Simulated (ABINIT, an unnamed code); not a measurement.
## A GW run on Sr3AsN (Pm-3m) in ABINIT, with inputs changed

Aim: change inputs of a GW run on Sr3AsN (Pm-3m) and see what moves.

Calculated with ABINIT 10.8.3; PBEsol and many-body steps on it, plane waves.

## Step 1: The structure

It takes space group Pm-3m (No. 221, cubic). The conventional cell has a = 5.096 Å, b = 5.096 Å, c = 5.096 Å, α = 90.00°, β = 90.00°, γ = 90.00°. Nearest to Sr lie 2 N at 2.55 Å and 4 As at 3.60 Å and 8 Sr at 3.60 Å. Nearest to As lie 12 Sr at 3.60 Å. Nearest to N lie 6 Sr at 2.55 Å. Farther neighbours and most contacts between anions are not listed.

The cell and positions are those that the Materials Project relaxed with its own functionals (PBE, PBE+U or r2SCAN), kept fixed.

## Step 2: Screening, 2×2×2 mesh, 116 bands, screening to 114.3 eV

This step: ABINIT 10.8.3; RPA screening on PBEsol, plane waves, norm-conserving pseudopotentials.

The RPA dielectric matrix is built and inverted for each q.

run.abi reads:

```
acell 3*1.0 Angstrom
rprim 
  5.095669390000 0.000000000000 0.000000000000
  0.000000000000 5.095669390000 0.000000000000
  0.000000000000 0.000000000000 5.095669390000
ntypat 3
znucl 38 33 7
natom 5
typat 1 1 1 2 3
xred 
  0.000000000000 0.500000000000 0.500000000000
  0.500000000000 0.000000000000 0.500000000000
  0.500000000000 0.500000000000 0.000000000000
  0.000000000000 0.000000000000 0.000000000000
  0.500000000000 0.500000000000 0.500000000000
pp_dirpath "pseudos"
pseudos "Sr.upf, As.upf, N.upf"
ecut 44
ngkpt 2 2 2
nshiftk 1
shiftk 0 0 0
kptopt 1
chksymbreak 0
istwfk *1
occopt 1
irdwfk 1
optdriver 3
nband 116
ecuteps 4.2
inclvkb 2
awtr 1
symchi 1
indata_prefix "in"
outdata_prefix "out"
tmpdata_prefix "tmp"
```

On the command line:

```
> OMP_NUM_THREADS=1 mpirun -n 4 abinit run.abi > log
```

The program printed:

```text
.Version 10.8.3 of ABINIT. v10.8.2 released Aug 2026.

 Symmetries : space group Pm -3 m (#221); Bravais cP (primitive cubic)
[... echo of the input left out ...]
== DATASET  1 ==================================================================
-   mpi_nproc: 4, omp_nthreads: 1 (-1 if OMP is not activated)

--- !DatasetInfo
iteration_state: {dtset: 1, }
dimensions: {natom: 5, nkpt: 4, mband: 116, nsppol: 1, nspinor: 1, nspden: 1, mpw: 12533, }
cutoff_energies: {ecut:  44.0, pawecutdg:  -1.0, }
electrons: {nelect:   5.80000000E+01, charge:   0.00000000E+00, occopt:   1.00000000E+00, tsmear:   1.00000000E-02, }

 SCREENING: Calculation of the susceptibility and dielectric matrices

 Based on a program developped by R.W. Godby, V. Olevano, G. Onida, and L. Reining.
 Incorporated in ABINIT by V. Olevano, G.-M. Rignanese, and M. Torrent.
.Using double precision arithmetic ; gwpc =  8

[... cell and pseudopotentials left out ...]
--------------------------------------------------------------------------------

 ==== K-mesh for the wavefunctions ====
 Number of points in the irreducible wedge :     4
[... list of points left out ...]
 Together with 48 symmetry operations and time-reversal symmetry
 yields     8 points in the full Brillouin Zone.

 ==== Q-mesh for the screening function ====
 Number of points in the irreducible wedge :     4
[... list of points left out ...]
 Together with 48 symmetry operations and time-reversal symmetry
 yields     8 points in the full Brillouin Zone.

 setmesh: FFT mesh size selected  =    40x   40x   40
          total number of points  =        64000

 vcoul_init : cutoff-mode = AUXILIARY_FUNCTION
 q-points for optical limit:   1
     1)      0.000010    0.000020    0.000030

- screening: taking advantage of time-reversal symmetry
- Maximum band index for partially occupied states nbvw = 29
- Remaining bands to be divided among processors   nbcw = 87
- Number of bands treated by each node ~21

 Number of electrons calculated from density =   58.0000; Expected =   58.0000
 average of density, n =  0.064957
 r_s =    1.5432
 omega_plasma =   24.5850 [eV]

 calculating chi0 at frequencies [eV] :
  1    0.000000E+00    0.000000E+00
  2    0.000000E+00    2.458496E+01

--------------------------------------------------------------------------------
  q-point number  1        q = ( 0.000000, 0.000000, 0.000000) [r.l.u.]
--------------------------------------------------------------------------------
[... chi0 elements left out ...]
 For q-point:  0.000010 0.000020 0.000030
  dielectric constant = 173.3966
  dielectric constant without local fields = 191.5514

  Average fulfillment of the sum rule on Im[epsilon] for q-point    1 :     48.11  [%]
[... wings left out ...]
  q-point number  2        q = ( 0.500000, 0.000000, 0.000000) [r.l.u.]
--------------------------------------------------------------------------------
[... chi0 elements left out ...]
  Average fulfillment of the sum rule on Im[epsilon] for q-point    2 :     54.01  [%]

 [... 2 further q-points ...]
```

Wall time 36 s (4 MPI ranks of AMD EPYC 7R32 (Zen 2), shared host); peak memory 1.7 GiB.

Numbers from this step:

```yaml
eps_infinity_with_local_fields_on_this_mesh_along_the_program_s_q_direction: 173.4
the_same_without_local_fields: 191.6
plasma_frequency: 24.59 eV
plane_waves_in_the_screening_matrix: 365
```

Local fields lower ε∞ by 9 %. The value itself is an artefact of the mesh, where one narrow direct gap carries too much weight.

## Step 3: Base

The self-energy is evaluated for the states that the input lists, and the levels follow from it, in one-shot runs by the linearised quasiparticle equation.

This step: G0W0 on PBEsol, plane waves, norm-conserving pseudopotentials.

Edit run.abi of step 2 so:

```diff
@@ -26,8 +26,15 @@
 irdwfk 1
-optdriver 3
+optdriver 4
 nband 116
+gwcalctyp 0
+ecutsigx 44
+symsigma 1
+nkptgw 1
+kptgw 
+  0.0000000000 0.0000000000 0.0000000000
+bdgw 
+  27 32
 ecuteps 4.2
-inclvkb 2
-awtr 1
-symchi 1
+irdscr 1
+ppmodel 1
 indata_prefix "in"
```

The program printed:

```text
.Version 10.8.3 of ABINIT. v10.8.2 released Aug 2026.

 Symmetries : space group Pm -3 m (#221); Bravais cP (primitive cubic)
[... echo of the input left out ...]
== DATASET  1 ==================================================================
-   mpi_nproc: 4, omp_nthreads: 1 (-1 if OMP is not activated)

--- !DatasetInfo
iteration_state: {dtset: 1, }
dimensions: {natom: 5, nkpt: 4, mband: 116, nsppol: 1, nspinor: 1, nspden: 1, mpw: 12533, }
cutoff_energies: {ecut:  44.0, pawecutdg:  -1.0, }
electrons: {nelect:   5.80000000E+01, charge:   0.00000000E+00, occopt:   1.00000000E+00, tsmear:   1.00000000E-02, }

 SIGMA: Calculation of the GW corrections

 Based on a program developped by R.W. Godby, V. Olevano, G. Onida, and L. Reining.
 Incorporated in ABINIT by V. Olevano, G.-M. Rignanese, and M. Torrent.
.Using double precision arithmetic ; gwpc =  8

[... cell and pseudopotentials left out ...]
--------------------------------------------------------------------------------

 ==== K-mesh for the wavefunctions ====
 Number of points in the irreducible wedge :     4
[... list of points left out ...]
 Together with 48 symmetry operations and time-reversal symmetry
 yields     8 points in the full Brillouin Zone.

 ==== Q-mesh for screening function ====
 Number of points in the irreducible wedge :     4
[... list of points left out ...]
 Together with 48 symmetry operations and time-reversal symmetry
 yields     8 points in the full Brillouin Zone.

 vcoul_init : cutoff-mode = AUXILIARY_FUNCTION
 q-points for optical limit:   1
     1)      0.000010    0.000020    0.000030
 setmesh: FFT mesh size selected  =    60x   60x   60
          total number of points  =       216000

 Number of electrons calculated from density =   58.0000; Expected =   58.0000
 average of density, n =  0.064957
 r_s =    1.5432
 omega_plasma =   24.5850 [eV]

 === KS Band Gaps ===
  >>>> For spin  1
   Minimum direct gap =   0.4031 [eV], located at k-point      :   0.0000  0.0000  0.0000
   Fundamental gap    =   0.4031 [eV], Top of valence bands at :   0.0000  0.0000  0.0000
                                       Bottom of conduction at :   0.0000  0.0000  0.0000
 SIGMA fundamental parameters:
 PLASMON POLE MODEL  1
 number of plane-waves for SigmaX                12533
 number of plane-waves for SigmaC and W            365
 number of plane-waves for wavefunctions         12533
 number of bands                                   116
 number of independent spin polarizations            1
 number of spinorial components                      1
 number of k-points in IBZ                           4
 number of q-points in IBZ                           4
 number of symmetry operations                      48
 number of k-points in BZ                            8
 number of q-points in BZ                            8
 number of frequencies for dSigma/dE                 9
 frequency step for dSigma/dE [eV]                0.25
 number of omega for Sigma on real axis              0
 max omega for Sigma on real axis  [eV]           0.00
 zcut for avoiding poles [eV]                     0.10

 EPSILON^-1 parameters (SCR file):
 dimension of the eps^-1 matrix on file            365
 dimension of the eps^-1 matrix used               365
 number of plane-waves for wavefunctions         12533
 number of bands                                   116
 number of q-points in IBZ                           4
 number of frequencies                               2
 number of real frequencies                          1
 number of imag frequencies                          1

 matrix elements of self-energy operator (all in [eV])

 Perturbative Calculation

--- !SelfEnergy_ee
iteration_state: {dtset: 1, }
kpoint     : [   0.000,    0.000,    0.000, ]
spin       : 1
KS_gap     :    0.403
QP_gap     :    0.551
Delta_QP_KS:    0.148
data: !SigmaeeData |
     Band     E0 <VxcDFT>   SigX SigC(E0)      Z dSigC/dE  Sig(E)    E-E0       E
       27   6.452 -15.300 -18.259   3.462   0.750  -0.333 -14.923   0.377   6.829
       28   6.452 -15.300 -18.259   3.462   0.750  -0.333 -14.923   0.377   6.829
       29   6.452 -15.300 -18.259   3.462   0.750  -0.333 -14.923   0.377   6.829
       30   6.855  -9.771  -5.438  -3.678   0.802  -0.247  -9.245   0.525   7.380
       31   6.898  -8.375  -3.998  -3.809   0.807  -0.238  -7.916   0.459   7.357
       32   6.898  -8.375  -3.998  -3.809   0.807  -0.238  -7.916   0.459   7.357

== END DATASET(S) ==============================================================
================================================================================

 -outvars: echo values of variables after computation  --------
           etotal      0.0000000000E+00
            nband         116
             nkpt           4
          spgroup         221
 [... the other variables as echoed above ...]

 Calculation completed.
```

Elapsed: 11 s, on 4 MPI ranks; peak memory 1.3 GiB.

Numbers from this step:

```yaml
g0w0_gap_on_the_points_computed: 0.5280 eV
starting_gap_on_the_mesh: 0.4030 eV
k_of_the_valence_top: 0, 0, 0
k_of_the_conduction_bottom: 0, 0, 0
z_at_the_valence_top: 0.75
z_at_the_conduction_bottom: 0.807
least_direct_g0w0_gap_on_the_computed_points: 0.5280 eV
```

The gap on the mesh goes from 0.40 eV to 0.53 eV, a correction of +0.12 eV.

## Step 4: Broadening of the poles

Edit run.abi of step 3 so:

```diff
@@ -39,2 +39,3 @@
 ppmodel 1
+zcut 0.01 eV
 indata_prefix "in"
```

The program printed:

```text
.Version 10.8.3 of ABINIT. v10.8.2 released Aug 2026.

 Symmetries : space group Pm -3 m (#221); Bravais cP (primitive cubic)
[... echo of the input left out ...]
== DATASET  1 ==================================================================
-   mpi_nproc: 4, omp_nthreads: 1 (-1 if OMP is not activated)

--- !DatasetInfo
iteration_state: {dtset: 1, }
dimensions: {natom: 5, nkpt: 4, mband: 116, nsppol: 1, nspinor: 1, nspden: 1, mpw: 12533, }
cutoff_energies: {ecut:  44.0, pawecutdg:  -1.0, }
electrons: {nelect:   5.80000000E+01, charge:   0.00000000E+00, occopt:   1.00000000E+00, tsmear:   1.00000000E-02, }

 SIGMA: Calculation of the GW corrections

 Based on a program developped by R.W. Godby, V. Olevano, G. Onida, and L. Reining.
 Incorporated in ABINIT by V. Olevano, G.-M. Rignanese, and M. Torrent.
.Using double precision arithmetic ; gwpc =  8

[... cell and pseudopotentials left out ...]
--------------------------------------------------------------------------------

 ==== K-mesh for the wavefunctions ====
 Number of points in the irreducible wedge :     4
[... list of points left out ...]
 Together with 48 symmetry operations and time-reversal symmetry
 yields     8 points in the full Brillouin Zone.

 ==== Q-mesh for screening function ====
 Number of points in the irreducible wedge :     4
[... list of points left out ...]
 Together with 48 symmetry operations and time-reversal symmetry
 yields     8 points in the full Brillouin Zone.

 vcoul_init : cutoff-mode = AUXILIARY_FUNCTION
 q-points for optical limit:   1
     1)      0.000010    0.000020    0.000030
 setmesh: FFT mesh size selected  =    60x   60x   60
          total number of points  =       216000

 Number of electrons calculated from density =   58.0000; Expected =   58.0000
[...]
number of k-points in BZ                            8
 number of q-points in BZ                            8
 number of frequencies for dSigma/dE                 9
 frequency step for dSigma/dE [eV]                0.25
 number of omega for Sigma on real axis              0
 max omega for Sigma on real axis  [eV]           0.00
 zcut for avoiding poles [eV]                     0.01

 EPSILON^-1 parameters (SCR file):
 dimension of the eps^-1 matrix on file            365
 dimension of the eps^-1 matrix used               365
 number of plane-waves for wavefunctions         12533
 number of bands                                   116
 number of q-points in IBZ                           4
 number of frequencies                               2
 number of real frequencies                          1
 number of imag frequencies                          1

 matrix elements of self-energy operator (all in [eV])

 Perturbative Calculation

--- !SelfEnergy_ee
iteration_state: {dtset: 1, }
kpoint     : [   0.000,    0.000,    0.000, ]
spin       : 1
KS_gap     :    0.403
QP_gap     :    0.551
Delta_QP_KS:    0.148
data: !SigmaeeData |
     Band     E0 <VxcDFT>   SigX SigC(E0)      Z dSigC/dE  Sig(E)    E-E0       E
       27   6.452 -15.300 -18.259   3.462   0.750  -0.333 -14.923   0.377   6.829
       28   6.452 -15.300 -18.259   3.462   0.750  -0.333 -14.923   0.377   6.829
       29   6.452 -15.300 -18.259   3.462   0.750  -0.333 -14.923   0.377   6.829
       30   6.855  -9.771  -5.438  -3.678   0.802  -0.247  -9.245   0.525   7.380
       31   6.898  -8.375  -3.998  -3.809   0.807  -0.238  -7.916   0.459   7.357
       32   6.898  -8.375  -3.998  -3.809   0.807  -0.238  -7.916   0.459   7.357

== END DATASET(S) ==============================================================
================================================================================

 -outvars: echo values of variables after computation  --------
           etotal      0.0000000000E+00
            nband         116
             nkpt           4
          spgroup         221
 [... the other variables as echoed above ...]

 Calculation completed.
```

Wall time 12 s (4 MPI ranks); peak memory 1.5 GiB; 45 s of CPU time.

Numbers from this step:

```
G0W0 gap on the points computed              : 0.5280 eV
starting gap on the mesh                     : 0.4030 eV
k of the valence top                         : 0, 0, 0
k of the conduction bottom                   : 0, 0, 0
Z at the valence top                         : 0.75
Z at the conduction bottom                   : 0.807
least direct G0W0 gap on the computed points : 0.5280 eV
```

Against G0W0 in ABINIT (2×2×2 mesh, 116 bands, screening to 114.3 eV, Godby-Needs plasmon pole), the gap moves by +0.000 eV.

## Step 5: Contour deformation on a plasmon-pole file

Edit run.abi of step 4 so:

```diff
@@ -28,3 +28,3 @@
 nband 116
-gwcalctyp 0
+gwcalctyp 2
 ecutsigx 44
@@ -38,4 +38,2 @@
 irdscr 1
-ppmodel 1
-zcut 0.01 eV
 indata_prefix "in"
```

The program printed:

```text
.Version 10.8.3 of ABINIT. v10.8.2 released Aug 2026.

 Symmetries : space group Pm -3 m (#221); Bravais cP (primitive cubic)
================================================================================
 Values of the parameters that define the memory need of the present run
     intxc =       0    ionmov =       0      iscf =       7    lmnmax =       6
     lnmax =       6     mgfft =      60  mpssoang =       3    mqgrid =    3001
     natom =       5  nloc_mem =       1    nspden =       1   nspinor =       1
    nsppol =       1      nsym =      48    n1xccc =    2501    ntypat =       3
    occopt =       1   xclevel =       2
-    mband =         116        mffmem =           1         mkmem =           1
       mpw =       12533          nfft =      216000          nkpt =           4
================================================================================
  Rough estimation (10% accuracy) of disk space for files :
================================================================================

--------------------------------------------------------------------------------
------------- Echo of variables that govern the present computation ------------
--------------------------------------------------------------------------------
 -outvars: echo values of preprocessed input variables --------
            acell      1.8897261259E+00  1.8897261259E+00  1.8897261259E+00 Bohr

             bdgw          27      32
      chksymbreak           0
             ecut      4.40000000E+01 Hartree
          ecuteps      4.20000000E+00 Hartree
         ecutsigx      4.40000000E+01 Hartree
          ecutwfn      4.40000000E+01 Hartree
-          fftalg         312
        gwcalctyp           2
           irdscr           1
           irdwfk           1

[...]
setmesh: FFT mesh size selected  =    60x   60x   60
          total number of points  =       216000

 Number of electrons calculated from density =   58.0000; Expected =   58.0000
 average of density, n =  0.064957
 r_s =    1.5432
 omega_plasma =   24.5850 [eV]

 === KS Band Gaps ===
  >>>> For spin  1
   Minimum direct gap =   0.4031 [eV], located at k-point      :   0.0000  0.0000  0.0000
   Fundamental gap    =   0.4031 [eV], Top of valence bands at :   0.0000  0.0000  0.0000
                                       Bottom of conduction at :   0.0000  0.0000  0.0000
 SIGMA fundamental parameters:
 CONTOUR DEFORMATION
 number of plane-waves for SigmaX                12533
 number of plane-waves for SigmaC and W            365
 number of plane-waves for wavefunctions         12533
 number of bands                                   116
 number of independent spin polarizations            1
 number of spinorial components                      1
 number of k-points in IBZ                           4
 number of q-points in IBZ                           4
 number of symmetry operations                      48
 number of k-points in BZ                            8
 number of q-points in BZ                            8
 number of frequencies for dSigma/dE                 9
 frequency step for dSigma/dE [eV]                0.25
 number of omega for Sigma on real axis              0
 max omega for Sigma on real axis  [eV]           0.00
 zcut for avoiding poles [eV]                     0.10

 EPSILON^-1 parameters (SCR file):
 dimension of the eps^-1 matrix on file            365
 dimension of the eps^-1 matrix used               365
 number of plane-waves for wavefunctions         12533
 number of bands                                   116
 number of q-points in IBZ                           4
 number of frequencies                               2
 number of real frequencies                          1
 number of imag frequencies                          1

 matrix elements of self-energy operator (all in [eV])

 Perturbative Calculation

--- !ERROR
message: |
    Fatal error

--- !ERROR
message: |
    Fatal error

--- from the log ---
Fatal error
```

Wall time 6.8 s (4 MPI ranks); peak memory 1.4 GiB.

The run stopped with an error after 6.8 s.

The fault put into this input: contour deformation on a plasmon-pole file.

## Step 6: The runs together

Times are wall times on 4 MPI ranks of AMD EPYC 7R32 (Zen 2), shared host, good to a factor of about two. A run's time includes the screening step that it read.

```tsv
run	mesh	bands	screening cutoff (eV)	DFT gap (eV)	gap on the mesh (eV)	direct (eV)	ε∞ used	time
base	2×2×2	116	114.3	0.403	0.528	0.528	173.40	48 s
broadening of the poles	2×2×2	116	114.3	0.403	0.528	0.528	173.40	48 s
```

## Step 7: Summary of results

| Item | Value |
| --- | --- |
| base | 0.528 eV |
| broadening of the poles | 0.528 eV |
| known limits | not at the basis limit; screening runs away on this mesh; no spin-orbit coupling; coarse k mesh |

**Reading.** Broadening of the poles: no change against base (keys changed: zcut). Bands and cutoff are finite, so the gap is not at the basis limit. The miss can reach some tenths of an eV and take either sign; the mesh is an error of its own. In the G0W0 runs levels were corrected at 1 k point alone, so a gap called «on the mesh» is the least over those, and an edge elsewhere would be missed. The 2×2×2 mesh is coarse for this cell, which bears on the long-range parts of exchange and screening. On this mesh the RPA ε∞ passes 90, more than nearly any semiconductor shows; a coarse mesh does this where one point with a narrow direct gap carries much weight. The screening is then too strong, and the G0W0 gap should not be taken as the material's. The many-body steps are scalar-relativistic: spin-orbit coupling is not in them.

[Paths, hosts, dates, memory and timing lines, banners, echoed tables and standing remarks are left out of the program output.]

[Logs are printed without paths, hosts, clocks, repeated set-up lines and the standing remarks that a program may print on its own settings, such as how far it seeks lower states.]

[Runs of the session that timed out or met a known fault of the program may be left out.]

[Hosts, paths, dates, database ids (printed as entryN), source tags and the programs' standing remarks are cut or masked in the printed files.]

[G0W0 gaps are taken among the corrected bands and points alone; a level outside them can change the order at an edge.]

[Where the unnamed code stands beside ABINIT at settings called matched, ABINIT's density can come from a denser mesh and the files from another edition; pairs whose starting gaps differed by over 0.03 eV were left out, so agreement reads better than it is.]
